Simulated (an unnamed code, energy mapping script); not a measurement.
# Spin model of CrSe2 monolayer from collinear orders

Aim: the exchange couplings of CrSe2 monolayer from the energies of a few collinear orders, and the ordering temperature that they give.

Program: the unnamed code. Level of theory: PBE with U = 3.5 eV on Cr d, ortho-atomic projectors; plane waves, U on orthogonalised atomic orbitals unless named otherwise, collinear spin, no spin–orbit coupling. Results are calculated unless marked as measured.

### Step 1. The structure

The cell holds 3 atoms: 1 Cr and 2 Se. Its edges and angles: a = 3.528 Å, b = 3.528 Å, c = 17.854 Å, α = 90.0°, β = 90.0°, γ = 120.0°. It derives from CrSe2. one layer cut from the bulk crystal, unrelaxed, 15 A of vacuum. Vacuum lies along c.

The cell comes from a database of computed structures, and need not be the one that the compound takes in experiment.

The U corrects the self-interaction that lets semilocal functionals spread d and f electrons too far. Its value here is typed, not computed.

### Step 2. A first run with parallel moments

One run in the crystal's own cell, under PBE with U = 3.15 eV on Cr d, ortho-atomic projectors, shows which elements keep a moment. Transition or f elements with 0.3 μB or more enter the spin model; moments induced on other atoms do not.

Contents of input.yaml:

```yaml
crystal:
  lattice:
    - [3.528066126, 0.0, 0.0]
    - [-1.764033063, 3.055394891, 0.0]
    - [0.0, 0.0, 17.853596]
  atoms:
    - { symbol: Cr, position: [0.0, 0.0, 0.5], spin: 3.0 }
    - { symbol: Se, position: [0.333333333, 0.666666667, 0.420083] }
    - { symbol: Se, position: [0.666666667, 0.333333333, 0.579917] }
magnetization:
  spin_polarized: true
kpoints:
  mp_grid: { grid: [8, 8, 1] }
hamiltonian:
  xc: pbe
  hubbard:
    sites: [{ species: Cr, l: d, u_eff: 3.15 }]
    projectors: ortho-atomic
scf:
  occupations: { method: fermi_dirac, width: 0.05 }
output:
  eigenvalues: true
```

Run with:

```sh
dft run input.yaml --threads 4 --pin off --max-ram 8192MiB --backend cpu --events-out ev --progress --plain --runs-dir out
```

Numbers of over 12 decimals in the logs are rounded to 6 here.

Output:

```text
Engine: dft, aarch64-unknown-linux-gnu
Pseudopotentials: kind: paw
Pseudopotential: Cr, paw, valence charge 14, recommended cutoff 420 eV (normal), Cr.paw
Pseudopotential: Se, paw, valence charge 16, recommended cutoff 420 eV (normal), Se.paw
Functional definition: PBE
  parameter kappa = 0.804
  parameter beta = 0.066725
  exchange = pbe_x(kappa = kappa, mu = beta*pi^2/3)
  correlation = pbe_c(beta = beta)
Crystal: 3 atoms, lattice volume = 192.455 Å³
Basis set: ecut = 420 eV, 3761 PW (Γ)
Bands: 30, of which v1, the nominal top of the filled ones, is band 23 counted from 1 (22 counted from 0)
Symmetry: 12 space group operations
Space group: P-3m1 (ITA 164), of the structure as read, at distance tolerance 5.8e-5 Å
Magnetic group: BNS 164.85 (UNI 1315), of the structure as read, at distance tolerance 5.8e-5 Å
k-points: 10 of 64
Non-local potential: Cr, projectors of the file, l = 0: 3, l = 1: 2, l = 2: 3, l = 3: 1
Non-local potential: Se, projectors of the file, l = 0: 2, l = 1: 2, l = 2: 3, l = 3: 1
PAW form: soft (Blöchl's): semilocal exchange-correlation on the pseudo side does not see the compensation charge
PAW one-centre angular grid: Cr, 590 points (default); XC on 64 Gauss nodes
PAW one-centre angular grid: Se, 590 points (default); XC on 64 Gauss nodes
Initial density: superposition of atomic densities (neutral atoms: chi_scale 0, normalization atom)
Starting moments: Σ|m| = 3 μB on 1 of 3 sites
Initial wavefunctions: pseudopotential atomic-orbital guess
Functional: x = pbe(κ = 0.804, μ = 0.219515), c = pbe(β = 0.066725)
SCF iter   1: F=—  HF=-14316.281767 eV  |F-HF|=—  |Δ(HF+E_count)|=         —  Δρ=6.38e-2 (↑6.38e-2 ↓2.43e-2)  dr2=1.69e1  dr2_m=1.14e0  M=2.000 μB ∫|m|=2.851 μB  β_m=0.30  ethr=3.10e-3  ⟨swp⟩=8.5  Hψ=2888  notcnv=0
preconditioner: auto → none  [metal: Δε(μ)=0.052 eV  Ē_g=9.758 eV  σ=0.050 eV  W_gap=0.25  n_scr=30 (ndim 8)  ℏωp=11.4 eV  f_vac=0.645  D(μ)=4.72/eV (n_scr^D=28)  sad-step TF]
SCF iter   2: F=—  HF=-14314.691673 eV  |F-HF|=—  |Δ(HF+E_count)|=    1.59e0  Δρ=2.25e-2 (↑2.25e-2 ↓1.15e-2)  dr2=1.54e0  dr2_m=2.66e-1  M=2.558 μB ∫|m|=3.941 μB  β_m=1.00  ethr=3.10e-3  ⟨swp⟩=3.6  Hψ=1458  notcnv=0  defer=38
SCF iter   3: F=—  HF=-14314.789418 eV  |F-HF|=—  |Δ(HF+E_count)|=   9.77e-2  Δρ=7.78e-3 (↑7.78e-3 ↓5.56e-3)  dr2=2.75e-1  dr2_m=2.40e-2  M=2.254 μB ∫|m|=4.086 μB  β_m=0.30  ethr=3.10e-3  ⟨swp⟩=2.2  Hψ=887  notcnv=0  defer=39
SCF iter   4: F=—  HF=-14314.852517 eV  |F-HF|=—  |Δ(HF+E_count)|=   6.31e-2  Δρ=3.54e-3 (↑3.54e-3 ↓3.23e-3)  dr2=2.22e-2  dr2_m=7.17e-3  M=2.269 μB ∫|m|=4.229 μB  β_m=1.00  ethr=5.98e-4  ⟨swp⟩=2.0  Hψ=709  notcnv=0  defer=37
[...]
SCF iter  10: F=—  HF=-14314.989554 eV  |F-HF|=—  |Δ(HF+E_count)|=   1.41e-3  Δρ=6.84e-4 (↑6.84e-4 ↓8.36e-5)  dr2=1.11e-3  dr2_m=2.34e-4  M=2.260 μB ∫|m|=4.307 μB  β_m=0.58  ethr=1.37e-7  ⟨swp⟩=3.0  Hψ=1318  notcnv=0  defer=38
SCF iter  11: F=—  HF=-14314.989841 eV  |F-HF|=—  |Δ(HF+E_count)|=   2.87e-4  Δρ=3.69e-4 (↑3.69e-4 ↓7.62e-5)  dr2=3.51e-4  dr2_m=8.33e-5  M=2.261 μB ∫|m|=4.296 μB  β_m=0.79  ethr=1.37e-7  ⟨swp⟩=2.0  Hψ=1047  notcnv=0  defer=38
SCF iter  12: F=—  HF=-14314.989934 eV  |F-HF|=—  |Δ(HF+E_count)|=   9.26e-5  Δρ=1.93e-4 (↑1.93e-4 ↓4.32e-5)  dr2=7.58e-5  dr2_m=1.89e-5  M=2.262 μB ∫|m|=4.286 μB  β_m=0.67  ethr=1.37e-7  ⟨swp⟩=2.7  Hψ=1161  notcnv=0  defer=38
SCF iter  13: F=—  HF=-14314.989922 eV  |F-HF|=—  |Δ(HF+E_count)|=   1.15e-5  Δρ=5.17e-5 (↑5.17e-5 ↓2.90e-5)  dr2=5.20e-6  dr2_m=2.67e-6  M=2.262 μB ∫|m|=4.283 μB  β_m=0.78  ethr=1.37e-7  ⟨swp⟩=2.0  Hψ=802  notcnv=0  defer=38
SCF iter  14: F=-14314.989923 eV  HF=-14314.989923 eV  |F-HF|=3.97e-8  |Δ(HF+E_count)|=   1.18e-6  Δρ=2.99e-6 (↑2.99e-6 ↓2.12e-6)  dr2=1.43e-8  dr2_m=8.11e-9  M=2.262 μB ∫|m|=4.281 μB  ethr=2.17e-10  ⟨swp⟩=9.8  Hψ=2735  notcnv=0
SCF 1 converged in 14 iterations: F = -14314.989923 eV  dr2 = 1.43e-8
[...]
SCF converged after 14 iterations
Magnetization: 2.2625 μB (24.1312 up, 21.8688 down)
Absolute magnetization: 4.2384 μB (∫|ρ↑−ρ↓|, with the PAW one-centre terms)
Spin contamination: 0.6960 ħ² per cell (⟨S²⟩ above its minimum at these occupations)
Per-site moments (μB) at R_I (Å): [(2.930429, 1.025862), (-0.329447, 1.025862), (-0.329447, 1.025862)]
Free energy (F): -14314.989923 eV
Harris-Foulkes:  -14314.989923 eV  (|F-HF|=3.97e-8)
Internal energy: -14314.974504 eV  (E = F + TS)
E sigma→0 (E₀):  -14314.982214 eV
Entropy (-TS):   -0.015419 eV (-5.140 meV/atom)
Fermi energy:    -1.063841 eV
--- Per-component energies (eV) ---
  E_band       = -1455.039860
  E_kinetic    = 579.235928
  E_local      = -36052.239901  (includes V_loc(G=0)·N_el)
  E_nonlocal   = -1108.486135
  E_hartree    = 17654.366607
  E_xc         = -347.094551
  E_vxc        = -373.031402  (∫ρ·V_xc dr)
  E_hubbard    = 1.901957  (on-site DFT+U / exact-exchange correction)
  E_vhub       = -3.831526  (the Hubbard potential's part of the band-sum identity)
  E_paw        = -5020.554092  (= ΣΔE_a)
  E_vpaw       = 194.597843  (= ΣTr[D̂ρ^β])
  E_aug_tail   = -0.000820  (compensation charges beyond the density's cutoff)
  E_ewald      = 9977.896503
  E_smearing   = -0.015419  (= −TS)
  E_closure    = -0.000000  (closes the sum)
  Σ components = -14314.989923   (vs F -14314.989923, Δ=0.00e0)
--- Band table (eV; the first three rows and the last of 20) ---
  k-point 0 ↑: bands = [... 19 lower, -2.8235, -2.8235, -2.0258, -1.3665, 0.1774, 0.1774, 2.3138, 2.3138, ... 3 higher]
  k-point 1 ↑: bands = [... 19 lower, -3.0333, -2.9726, -2.2122, -1.0707, -0.4460, 0.0392, 1.4600, 2.1573, ... 3 higher]
  k-point 2 ↑: bands = [... 19 lower, -3.5168, -3.2924, -2.5316, -1.2305, -1.0791, -0.4628, 0.9565, 1.9930, ... 3 higher]
  k-point 9 ↓: bands = [... 19 lower, -3.1379, -2.4460, -2.3346, 2.7344, 2.8499, 3.1802, 3.3953, 3.4247, ... 3 higher]
Occupation matrices written to <dir>
```

The job ended after 2.9 s (4 threads of Arm Neoverse V1, shared host; peak memory 0.55 GiB).

Spin moment in the sphere by atom:

```
atom  spin moment in the sphere (μB)
 Cr1                            2.93
 Se2                           -0.33
 Se3                           -0.33
```

The run ends ferromagnetic; Cr carries the moments.

### Step 3. A run to fix the orbital filling

A corrected shell can settle in several orbital fillings. One parallel run, with an occupation width a fifth wider than the orders use, therefore is to supply the occupation matrices. All orders start from them.

input.yaml, the sections that differ from step 2:

```yaml
kpoints:
  mp_grid: { grid: [12, 12, 1] }
hamiltonian:
  xc: pbe
  hubbard:
    sites: [{ species: Cr, l: d, u_eff: 3.5 }]
    projectors: ortho-atomic
scf:
  occupations: { method: fermi_dirac, width: 0.06 }
# crystal, magnetization, output: as in step 2
```

Output:

```text
[...]
Crystal: 3 atoms, lattice volume = 192.455 Å³
Basis set: ecut = 420 eV, 3761 PW (Γ)
Bands: 30, of which v1, the nominal top of the filled ones, is band 23 counted from 1 (22 counted from 0)
Symmetry: 12 space group operations
[...]
k-points: 19 of 144
[...]
Starting moments: Σ|m| = 3 μB on 1 of 3 sites
[...]
SCF iter   1: F=—  HF=-14315.959156 eV  |F-HF|=—  |Δ(HF+E_count)|=         —  Δρ=6.21e-2 (↑6.21e-2 ↓2.47e-2)  dr2=1.63e1  dr2_m=1.07e0  M=2.000 μB ∫|m|=2.934 μB  β_m=0.30  ethr=3.10e-3  ⟨swp⟩=8.6  Hψ=5486  notcnv=0
[...]
SCF iter  15: F=-14314.789305 eV  HF=-14314.789305 eV  |F-HF|=6.25e-9  |Δ(HF+E_count)|=   2.45e-8  Δρ=1.46e-6 (↑1.46e-6 ↓1.25e-6)  dr2=8.37e-9  dr2_m=1.91e-9  M=2.380 μB ∫|m|=4.295 μB  ethr=2.17e-10  ⟨swp⟩=10.3  Hψ=4246  notcnv=0
SCF 1 converged in 15 iterations: F = -14314.789305 eV  dr2 = 8.37e-9
[...]
SCF converged after 15 iterations
Magnetization: 2.3796 μB (24.1898 up, 21.8102 down)
Absolute magnetization: 4.2541 μB (∫|ρ↑−ρ↓|, with the PAW one-centre terms)
[...]
Per-site moments (μB) at R_I (Å): [(2.983763, 1.025862), (-0.313275, 1.025862), (-0.313275, 1.025862)]
Free energy (F): -14314.789305 eV
[...]
Internal energy: -14314.767812 eV  (E = F + TS)
E sigma→0 (E₀):  -14314.778558 eV
Entropy (-TS):   -0.021493 eV (-7.164 meV/atom)
Fermi energy:    -1.077332 eV
[...]
--- Band table (eV; the first three rows and the last of 38) ---
  k-point 0 ↑: bands = [... 19 lower, -2.9468, -2.9468, -2.1430, -1.3923, 0.1315, 0.1315, 2.2667, 2.2667, ... 3 higher]
  k-point 1 ↑: bands = [... 19 lower, -3.0366, -3.0146, -2.2237, -1.2363, -0.2024, 0.0719, 1.8041, 2.1865, ... 3 higher]
  k-point 2 ↑: bands = [... 19 lower, -3.3312, -3.1888, -2.4497, -1.0069, -0.7867, -0.1394, 1.0758, 2.0390, ... 3 higher]
  k-point 18 ↓: bands = [... 19 lower, -3.3214, -2.3695, -2.3695, 3.0749, 3.1761, 3.1761, 3.4254, 3.4254, ... 3 higher]
Occupation matrices written to <dir>
```

It took 4.9 s on 4 threads; peak memory 0.62 GiB; 18 s of CPU time.

This step gave:

```yaml
final_state: ferromagnetic
electrons_in_the_corrected_shells: 4.840 e
largest_moment: 2.984 μB
```

### Step 4. Run 1 (parallel; cell A, 6 atoms)

Each cell gets its own parallel run on the same mesh, so that most of the mesh error cancels in the differences.

Contents of input.yaml:

```yaml
crystal:
  lattice:
    - [3.528066126, 0.0, 0.0]
    - [-3.528066126, 6.110789782, 0.0]
    - [0.0, 0.0, 17.853596]
  atoms:
    - { symbol: Cr, position: [0.0, 0.0, 0.5], spin: 3.0 }
    - { symbol: Cr, position: [0.0, 0.5, 0.5], spin: 3.0 }
    - { symbol: Se, position: [0.333333333, 0.333333334, 0.420083] }
    - { symbol: Se, position: [0.333333333, 0.833333333, 0.420083] }
    - { symbol: Se, position: [0.666666667, 0.166666666, 0.579917] }
    - { symbol: Se, position: [0.666666667, 0.666666667, 0.579917] }
magnetization:
  spin_polarized: true
kpoints:
  mp_grid: { grid: [12, 6, 1] }
hamiltonian:
  xc: pbe
  hubbard:
    sites:
      - { species: Cr, l: d, u_eff: 3.5 }
      - { site: 0, l: d, u_eff: 3.5, starting_ns: [{ spin: up, occupation_matrix: cr1_major }, { spin: down, occupation_matrix: cr1_minor }] }
      - { site: 1, l: d, u_eff: 3.5, starting_ns: [{ spin: up, occupation_matrix: cr1_major }, { spin: down, occupation_matrix: cr1_minor }] }
    projectors: ortho-atomic
    occupation_matrices:
      cr1_major:
        matrix:
          - [0.973, 0.0, 0.0, 0.0, 0.0]
          - [0.0, 0.717, 0.0, 0.0, 0.169]
          - [0.0, 0.0, 0.717, 0.169, 0.0]
          - [0.0, 0.0, 0.169, 0.843, 0.0]
          - [0.0, 0.169, 0.0, 0.0, 0.843]
      cr1_minor:
        matrix:
          - [0.064, 0.0, 0.0, 0.0, 0.0]
          - [0.0, 0.205, 0.0, 0.0, -0.099]
          - [0.0, 0.0, 0.205, -0.099, 0.0]
          - [0.0, 0.0, -0.099, 0.137, 0.0]
          - [0.0, -0.099, 0.0, 0.0, 0.137]
scf:
  occupations: { method: fermi_dirac, width: 0.05 }
output:
  eigenvalues: true
  write_density: true
  write_potential: true
  elf: true
  volumetric_format: npy
```

Output:

```text
[...]
Crystal: 6 atoms, lattice volume = 384.911 Å³
Basis set: ecut = 420 eV, 7517 PW (Γ)
Bands: 59, of which v1, the nominal top of the filled ones, is band 46 counted from 1 (45 counted from 0)
Symmetry: 8 space group operations
[...]
k-points: 25 of 72
[...]
Starting moments: Σ|m| = 6 μB on 2 of 6 sites
[...]
SCF iter   1: F=—  HF=-28632.340961 eV  |F-HF|=—  |Δ(HF+E_count)|=         —  Δρ=6.12e-2 (↑6.12e-2 ↓2.46e-2)  dr2=3.14e1  dr2_m=2.13e0  M=4.011 μB ∫|m|=5.938 μB  β_m=0.30  ethr=3.10e-3  ⟨swp⟩=8.1  Hψ=12069  notcnv=0  defer=44
[...]
SCF iter  14: F=-28629.572131 eV  HF=-28629.572131 eV  |F-HF|=3.31e-8  |Δ(HF+E_count)|=   4.75e-7  Δρ=4.33e-6 (↑4.33e-6 ↓1.35e-6)  dr2=4.30e-8  dr2_m=2.52e-8  M=4.742 μB ∫|m|=8.610 μB  ethr=1.09e-10  ⟨swp⟩=12.5  Hψ=12604  notcnv=0
SCF 1 converged in 14 iterations: F = -28629.572131 eV  dr2 = 4.30e-8
[...]
WARN: The output density's exchange-correlation potential varies sharply where the density is thin. Do not read a vacuum level from v_tot or v_xc, or from such a field of the output density. On a cell that repeats whose density bears no net charge and no dipole along the vacuum's axis use v_es (v_loc + v_h of the components); under efield.dipole_correction with no amplitude use v_es + v_field, which holds any externa [...]
SCF converged after 14 iterations
Magnetization: 4.7421 μB (48.3710 up, 43.6290 down)
Absolute magnetization: 8.5265 μB (∫|ρ↑−ρ↓|, with the PAW one-centre terms)
[...]
Per-site moments (μB) at R_I (Å): [(2.984547, 1.025862), (2.984547, 1.025862), (-0.316115, 1.025862), (-0.316115, 1.025862), (-0.316115, 1.025862), (-0.316115, 1.025862)]
Free energy (F): -28629.572131 eV
[...]
Internal energy: -28629.543133 eV  (E = F + TS)
E sigma→0 (E₀):  -28629.557632 eV
Entropy (-TS):   -0.028998 eV (-4.833 meV/atom)
Fermi energy:    -1.075154 eV
[...]
--- Specified on-site occupations, and those of the state reported ---
  electrons in the specified blocks: 9.6820 specified, 9.6809 found
  site 1 (l=d) ↑: largest change of an orbital's occupation 0.0008; electrons 4.0930 specified, 4.0927 found; spectral distance 0.0013
[...]
site 0 (l=d) ↓: largest change of an orbital's occupation 0.0003; electrons 0.7480 specified, 0.7478 found; spectral distance 0.0003
[...]
--- Band table (eV; the first three rows and the last of 50) ---
  k-point 0 ↑: bands = [... 42 lower, -2.4741, -2.2392, -2.1907, -2.1405, -1.7661, -1.3892, 0.1344, 0.1344, ... 9 higher]
  k-point 1 ↑: bands = [... 42 lower, -2.5756, -2.3385, -2.2212, -1.7811, -1.4963, -1.2332, -0.1995, 0.0748, ... 9 higher]
  k-point 2 ↑: bands = [... 42 lower, -2.7016, -2.4472, -1.9031, -1.4231, -1.0073, -1.0038, -0.7840, -0.1365, ... 9 higher]
  k-point 24 ↓: bands = [... 42 lower, -1.9919, -1.9919, 2.7406, 2.7406, 2.9587, 2.9587, 3.1272, 3.1272, ... 9 higher]
Occupation matrices written to <dir>
```

Wall time 28 s (4 threads); peak memory 1.8 GiB.

Spin moment in the sphere by atom:

| atom | spin moment in the sphere (μB) |
| --- | --- |
| Cr1 | 2.98 |
| Cr2 | 2.98 |
| Se3 | -0.32 |
| Se4 | -0.32 |
| Se5 | -0.32 |
| Se6 | -0.32 |

The run ends ferromagnetic.

Spin density in the cb plane at fractional x = 0.000, with atoms of Cr within 0.2 Å of it.

Ten even steps from '0' (0.0 e/Å³) to '9' (3.9 e/Å³), each cell a mean:
```
00000000000000000000146200000000000000000000
00000000000000000000011000000000000000000000
00000000000000000000000000000000000000000000
00000000000000000000000000000000000000000000
00000000000000000000000000000000000000000000
00000000000000000000000000000000000000000000
00000000000000000000011000000000000000000000
00000000000000000000146200000000000000000000
00000000000000000000169300000000000000000000
00000000000000000000023100000000000000000000
00000000000000000000000000000000000000000000
00000000000000000000000000000000000000000000
00000000000000000000000000000000000000000000
00000000000000000000000000000000000000000000
00000000000000000000000000000000000000000000
00000000000000000000023100000000000000000000
00000000000000000000169300000000000000000000
```
Columns run along c (17.9 Å), rows up along b (7.1 Å). Atoms in or near the plane, at fractional coordinates: Cr at (0.50, 0.00), Cr at (0.50, 0.50).

ELF in the cb plane at fractional x = 0.000, with atoms of Cr within 0.2 Å of it. It is the smooth field of the valence electrons, not physical close to the nuclei.

Ten even steps from '0' (0.00) to '9' (0.92), each cell a mean:
```
00000000000000000111489621100000000000000000
00000000000000012343234224321000000000000000
00000000000000135676421357664200000000000000
00000000000001257777632477776410000000000000
00000000000001257777632477776410000000000000
00000000000000135676421357664200000000000000
00000000000000012343234224421000000000000000
00000000000000000111489621100000000000000000
00000000000000000011599721100000000000000000
00000000000000001122267412210000000000000000
00000000000000023555222245542100000000000000
00000000000000246777521467775310000000000000
00000000000001357777632477776410000000000000
00000000000000246777521467775310000000000000
00000000000000023565222245542100000000000000
00000000000000001222267412210000000000000000
00000000000000000011599721100000000000000000
```
Columns run along c (17.9 Å), rows up along b (7.1 Å). Atoms in or near the plane, at fractional coordinates: Cr at (0.50, 0.00), Cr at (0.50, 0.50).

[end of part 1 of 3]

[Logs and program files are shortened in this print: banners, set-up blocks, solver, clock and traceback lines can be left out without a mark of their own.]

[Logs are printed without paths, hosts, clocks, repeated set-up lines and the standing remarks that a program may print on its own settings, such as how far it seeks lower states.]

[Hosts, paths, dates, database ids (printed as entryN), source tags and the programs' standing remarks are cut or masked in the printed files.]

[Where a cell is said to come from a database of computed structures, the database is the Materials Project.]
